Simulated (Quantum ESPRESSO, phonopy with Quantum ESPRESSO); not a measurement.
# MgO (Periclase): linear response and finite displacements

Do displaced supercells give the phonons of MgO (Periclase) that linear response gives?

Calculated with Quantum ESPRESSO 7.5; DFT LDA, scalar-relativistic, plane waves, PseudoDojo norm-conserving pseudopotentials.

The experiments to compare with:

“Study on Pyrolysis Characteristics of Phosphate Tailings under H2O Atmosphere” (2024, pmc:11084758) reports for MgO, rocksalt, by powder XRD, Rietveld refinement (phase in multiphase steam-pyrolysed phosphate tailings): lattice constant a 4.21322 ± 5e-05 Å [refined as one phase in multiphase pyrolysed phosphate tailings, not a pure sample].

For MgO, rocksalt (wedged single crystal slab, 295 K), “Infrared Optical Properties of Ferropericlase (Mg1-xFexO): Experiment and Theory” (2007, arxiv:0704.2267) gives, by infrared reflectance, oscillator fit: ε∞ (high-frequency dielectric constant) 2.95 ± 0.1; infrared mode (TO phonon at Gamma (T1u)) 396.5 cm⁻¹.

The database entry behind the starting cell differs from later determinations by our own check (about 0.1 % long), so it need not match the best structure at ambient conditions.

## 1. The structure

Symmetry: Fm-3m, No. 225, cubic system. Conventional cell: a = 4.217 Å, b = 4.217 Å, c = 4.217 Å, α = 90.00°, β = 90.00°, γ = 90.00°. Mg has 6 O at 2.11 Å nearest. Nearest to O lie 6 Mg at 2.11 Å. Farther neighbours and most contacts between anions are not listed.

## 2. A probe with smearing

Before anything dear is run, a loose run with smearing shows whether this is a metal and how far the cell is from rest.

Contents of probe.in:

```
&CONTROL
  calculation = 'scf'
  prefix      = 'x'
  outdir      = './tmp'
  pseudo_dir  = './pseudo'
  tprnfor     = .true.
  tstress     = .true.
  verbosity   = 'high'
/
&SYSTEM
  ibrav       = 0
  nat         = 2
  ntyp        = 2
  ecutwfc     = 84.0
  occupations = 'smearing'
  smearing    = 'gaussian'
  degauss     = 0.01
/
&ELECTRONS
  conv_thr         = 1.0d-07
  mixing_beta      = 0.7
  electron_maxstep = 100
/
ATOMIC_SPECIES
 Mg     24.3050  Mg.upf
 O      15.9990  O.upf
CELL_PARAMETERS angstrom
    -2.108500000    0.000000000    2.108500000
     0.000000000    2.108500000    2.108500000
    -2.108500000    2.108500000    0.000000000
ATOMIC_POSITIONS crystal
 Mg     0.000000000   0.000000000   0.000000000
 O      0.500000000   0.500000000   0.500000000
K_POINTS automatic
 8 8 8 0 0 0
```

Run with:

```console
> OMP_NUM_THREADS=1 mpirun -n 4 pw.x -nk 4 -in probe.in > probe.out
```

Log:

```text
[banners, grids, parts of the stress and lines that vanish by symmetry left out]
Program PWSCF v.7.5
     Message from routine setup:
     using ibrav=0 with symmetry is DISCOURAGED, use correct ibrav instead
[...]
kinetic-energy cutoff     =      84.0000  Ry
     charge density cutoff     =     336.0000  Ry
     scf convergence threshold =      1.0E-07
[...]
Exchange-correlation= SLA  PW   NOGX NOGC
                           (   1   4   0   0   0   0   0)
[...]
48 Sym. Ops., with inversion, found
[...]
(     0          1          0      )
                  (     0          0          1      )
[...]
(  0.0000000  1.0000000  0.0000000 )
                  ( -0.0000000 -0.0000000  1.0000000 )
[...]
(     1          0         -1      )
                  (     0          0         -1      )
[...]
( -0.0000000 -1.0000000 -0.0000000 )
[...]
(     0          1         -1      )
                  (     0          1          0      )
[...]
( -1.0000000  0.0000000  0.0000000 )
                  (  0.0000000  1.0000000 -0.0000000 )
[...]
number of k points=    29  Gaussian smearing, width (Ry)=  0.0100
[...]
End of self-consistent calculation
[...]
the Fermi energy is    10.1913 ev
!    total energy              =    -151.83405386 Ry
[...]
convergence has been achieved in   7 iterations
[...]
atom    1 type  1   force =     0.00000000    0.00000000    0.00000000
     atom    2 type  2   force =    -0.00000000   -0.00000000    0.00000000
[...]
Total force =     0.000000     Total SCF correction =     0.000000
[...]
total   stress  (Ry/bohr**3)                   (kbar)     P=      -65.28
[...]
XML data file, charge density, pseudopotentials, collected wavefunctions

   JOB DONE.
```

The job ended after 2.7 s (4 MPI ranks of Intel Xeon at 2.60GHz (Ice Lake), shared host; 9.8 s of CPU time).

Numbers from this step:

```yaml
volume_per_atom: 9.374 Å³
pressure: -6.528 GPa
gap_on_the_k_mesh: 4.655 eV
```

A gap of 4.7 eV opens on this mesh, so the crystal is taken as an insulator; the start stands at -6.5 GPa.

## 3. Relaxation

The relaxation runs at a cutoff a fifth above that of the response, since stress converges more slowly with the basis than frequencies do. Forces and stress are brought to rest with tight thresholds.

Contents of relax.in:

```
&CONTROL
  calculation   = 'vc-relax'
  prefix        = 'x'
  outdir        = './tmp'
  pseudo_dir    = './pseudo'
  tprnfor       = .true.
  tstress       = .true.
  forc_conv_thr = 2.0d-05
  etot_conv_thr = 1.0d-07
  nstep         = 40
/
&SYSTEM
  ibrav       = 0
  nat         = 2
  ntyp        = 2
  ecutwfc     = 101
  occupations = 'fixed'
  nbnd        = 10
/
&ELECTRONS
  conv_thr         = 1.0d-11
  mixing_beta      = 0.7
  electron_maxstep = 100
/
&IONS
/
&CELL
  press_conv_thr = 0.2
/
ATOMIC_SPECIES
 Mg     24.3050  Mg.upf
 O      15.9990  O.upf
CELL_PARAMETERS angstrom
    -2.108500000    0.000000000    2.108500000
     0.000000000    2.108500000    2.108500000
    -2.108500000    2.108500000    0.000000000
ATOMIC_POSITIONS crystal
 Mg     0.000000000   0.000000000   0.000000000
 O      0.500000000   0.500000000   0.500000000
K_POINTS automatic
 10 10 10 0 0 0
```

Run with:

```console
> OMP_NUM_THREADS=1 mpirun -n 4 pw.x -nk 4 -in relax.in > relax.out
```

Log:

```text
[banners, grids, parts of the stress and lines that vanish by symmetry left out]
[banner, memory and clock lines left out]
Program PWSCF v.7.5

[...]
kinetic-energy cutoff     =     101.0000  Ry
     charge density cutoff     =     404.0000  Ry
     scf convergence threshold =      1.0E-11
[...]
energy convergence thresh.=      1.0E-07
     force convergence thresh. =      2.0E-05
     press convergence thresh. =      2.0E-01
     Exchange-correlation= SLA  PW   NOGX NOGC
                           (   1   4   0   0   0   0   0)
[...]
48 Sym. Ops., with inversion, found
[...]
number of k points=    47
[...]
End of self-consistent calculation
[...]
highest occupied, lowest unoccupied level (ev):     7.6475   12.3031
!    total energy              =    -151.83410224 Ry
[...]
convergence has been achieved in  12 iterations
[...]
atom    1 type  1   force =     0.00000000    0.00000000    0.00000000
     atom    2 type  2   force =     0.00000000    0.00000000    0.00000000
     Total force =     0.000000     Total SCF correction =     0.000000
[...]
total   stress  (Ry/bohr**3)                   (kbar)     P=      -64.33
[...]
number of bfgs steps    =   0
[...]
CELL_PARAMETERS (angstrom)
[...]
ATOMIC_POSITIONS (crystal)
Mg              -0.0000000000        0.0000000000       -0.0000000000
O                0.5000000000        0.5000000000        0.5000000000
[...]
New effective cutoffs (rho, wfc):  411.79  103.23
[...]
End of self-consistent calculation
[...]
highest occupied, lowest unoccupied level (ev):     8.0588   13.0427
!    total energy              =    -151.83520044 Ry
[...]
convergence has been achieved in   7 iterations
[...]
atom    1 type  1   force =    -0.00000000    0.00000000   -0.00000000
     atom    2 type  2   force =     0.00000000   -0.00000000    0.00000000
     Total force =     0.000000     Total SCF correction =     0.000000
[...]
total   stress  (Ry/bohr**3)                   (kbar)     P=      -12.91
[...]
number of bfgs steps    =   1
[...]
CELL_PARAMETERS (angstrom)
[...]
ATOMIC_POSITIONS (crystal)
Mg              -0.0000000000        0.0000000000        0.0000000000
O                0.5000000000        0.5000000000        0.5000000000
[...]
New effective cutoffs (rho, wfc):  414.03  103.79
[...]
End of self-consistent calculation
[...]
highest occupied, lowest unoccupied level (ev):     8.1622   13.2291
!    total energy              =    -151.83524128 Ry
[...]
convergence has been achieved in   7 iterations
[...]
atom    1 type  1   force =     0.00000000   -0.00000000    0.00000000
     atom    2 type  2   force =     0.00000000   -0.00000000   -0.00000000
     Total force =     0.000000     Total SCF correction =     0.000000
[...]
total   stress  (Ry/bohr**3)                   (kbar)     P=        0.86
[...]
number of bfgs steps    =   2
[...]
CELL_PARAMETERS (angstrom)
[...]
ATOMIC_POSITIONS (crystal)
[...]
New effective cutoffs (rho, wfc):  413.89  103.75
[...]
End of self-consistent calculation
[...]
highest occupied, lowest unoccupied level (ev):     8.1557   13.2174
!    total energy              =    -151.83524146 Ry
[...]
convergence has been achieved in   5 iterations
[...]
atom    1 type  1   force =     0.00000000    0.00000000    0.00000000
     atom    2 type  2   force =     0.00000000    0.00000000    0.00000000
     Total force =     0.000000     Total SCF correction =     0.000000
[...]
total   stress  (Ry/bohr**3)                   (kbar)     P=       -0.01
[...]
number of bfgs steps    =   3
[...]
small trust_radius: resetting bfgs history
[...]
CELL_PARAMETERS (angstrom)
[...]
ATOMIC_POSITIONS (crystal)
[...]
New effective cutoffs (rho, wfc):  413.89  103.75
[...]
End of self-consistent calculation
[...]
highest occupied, lowest unoccupied level (ev):     8.1558   13.2175
!    total energy              =    -151.83524146 Ry
[...]
convergence has been achieved in   1 iterations
[...]
atom    1 type  1   force =     0.00000000    0.00000000   -0.00000000
     atom    2 type  2   force =     0.00000000   -0.00000000    0.00000000
     Total force =     0.000000     Total SCF correction =     0.000000
[...]
total   stress  (Ry/bohr**3)                   (kbar)     P=        0.00
[...]
bfgs converged in   5 scf cycles and   4 bfgs steps
[...]
End of BFGS Geometry Optimization
     Final enthalpy           =    -151.8352414572 Ry
     File ./tmp/x.bfgs deleted, as requested
[...]
CELL_PARAMETERS (angstrom)
[...]
ATOMIC_POSITIONS (crystal)
Mg              -0.0000000000        0.0000000000       -0.0000000000
O                0.5000000000        0.5000000000        0.5000000000
[...]
Final scf calculation at the relaxed structure.
[...]
kinetic-energy cutoff     =     101.0000  Ry
     charge density cutoff     =     404.0000  Ry
     scf convergence threshold =      1.0E-13
[...]
press convergence thresh. =      2.0E-01
     Exchange-correlation= SLA  PW   NOGX NOGC
                           (   1   4   0   0   0   0   0)
[...]
48 Sym. Ops., with inversion, found
[...]
number of k points=    47
[...]
End of self-consistent calculation
[...]
highest occupied, lowest unoccupied level (ev):     8.1558   13.2175
!    total energy              =    -151.83523855 Ry
[...]
convergence has been achieved in  12 iterations
[...]
atom    1 type  1   force =     0.00000000   -0.00000000    0.00000000
     atom    2 type  2   force =     0.00000000    0.00000000    0.00000000
     Total force =     0.000000     Total SCF correction =     0.000000
[...]
total   stress  (Ry/bohr**3)                   (kbar)     P=       -0.04
[...]
XML data file, charge density, pseudopotentials, collected wavefunctions
```

Run time: 20 s. Hardware: 4 MPI ranks.

Step by step:

```
step  energy less that of the first step (eV)  largest force (eV/Å)  pressure (GPa)  volume (Å³)
   1                                   0.0000                0.0000           -6.43        18.75
   2                                  -0.0149                0.0000           -1.29        18.14
   3                                  -0.0155                0.0000            0.09        17.99
   4                                  -0.0155                0.0000            0.00        18.00
   5                                  -0.0155                0.0000            0.00        18.00
   6                                  -0.0155                0.0000            0.00        18.00
```

```
conventional cell, symmetrised  before  after  change
                         a (Å)   4.217  4.160  -1.3 %
                         b (Å)   4.217  4.160  -1.3 %
                         c (Å)   4.217  4.160  -1.3 %
              volume (Å³/atom)    9.37   9.00  -4.0 %
```

The relaxed structure:

```
CELL_PARAMETERS angstrom
-2.08016 0.00000 2.08016
0.00000 2.08016 2.08016
-2.08016 2.08016 0.00000
ATOMIC_POSITIONS crystal
Mg 0.00000 0.00000 0.00000
O 0.50000 0.50000 0.50000
```

The last row of the table of steps is pw.x's closing run on a basis chosen anew for the final cell, so its energy can jump.

Read from the output:

```
volume per atom   : 9.001 Å³
pressure          : -0.004 GPa
gap on the k-mesh : 5.062 eV
```

The volume changes by -4.0 % from the cell with which this run began.

## 4. Self-consistent run for the response

The response is built on this ground state, so it is converged far tighter than an energy would need. With a gap, occupations are fixed, which also allows the response to an electric field.

Contents of scf.in:

```
&CONTROL
  calculation = 'scf'
  prefix      = 'x'
  outdir      = './tmp'
  pseudo_dir  = './pseudo'
  tprnfor     = .true.
  tstress     = .true.
/
&SYSTEM
  ibrav       = 0
  nat         = 2
  ntyp        = 2
  ecutwfc     = 84.0
  occupations = 'fixed'
  nbnd        = 10
/
&ELECTRONS
  conv_thr         = 1.0d-12
  mixing_beta      = 0.7
  electron_maxstep = 100
/
ATOMIC_SPECIES
 Mg     24.3050  Mg.upf
 O      15.9990  O.upf
CELL_PARAMETERS angstrom
    -2.080162565    0.000000000    2.080162565
     0.000000000    2.080162565    2.080162565
    -2.080162565    2.080162565    0.000000000
ATOMIC_POSITIONS crystal
 Mg     0.000000000   0.000000000   0.000000000
 O      0.500000000   0.500000000   0.500000000
K_POINTS automatic
 10 10 10 0 0 0
```

Run with:

```console
> OMP_NUM_THREADS=1 mpirun -n 4 pw.x -nk 4 -in scf.in > scf.out
```

Log:

```text
[banners, grids, parts of the stress and lines that vanish by symmetry left out]
[banner, memory and clock lines left out]
Program PWSCF v.7.5

[...]
kinetic-energy cutoff     =      84.0000  Ry
     charge density cutoff     =     336.0000  Ry
     scf convergence threshold =      1.0E-12
[...]
Exchange-correlation= SLA  PW   NOGX NOGC
                           (   1   4   0   0   0   0   0)
[...]
48 Sym. Ops., with inversion, found
[...]
number of k points=    47
[...]
End of self-consistent calculation
[...]
highest occupied, lowest unoccupied level (ev):     8.1559   13.2176
!    total energy              =    -151.83519193 Ry
[...]
convergence has been achieved in  13 iterations
[...]
atom    1 type  1   force =     0.00000000    0.00000000   -0.00000000
     atom    2 type  2   force =     0.00000000    0.00000000   -0.00000000
     Total force =     0.000000     Total SCF correction =     0.000000
[...]
total   stress  (Ry/bohr**3)                   (kbar)     P=       -0.64
[...]
XML data file, charge density, pseudopotentials, collected wavefunctions
```

Wall time 4.1 s (4 MPI ranks).

This step gave:

```yaml
pressure: -0.064 GPa
```

The cell stands at -0.064 GPa, close enough for phonons.

(Part 1 of 4 ends here.)

[Host names and launcher messages were left out of these logs when they were recorded.]

[Logs are printed without paths, hosts, clocks, repeated set-up lines and the standing remarks that a program may print on its own settings, such as how far it seeks lower states.]

[Hosts, paths, dates, database ids (printed as entryN), source tags and the programs' standing remarks are cut or masked in the printed files.]
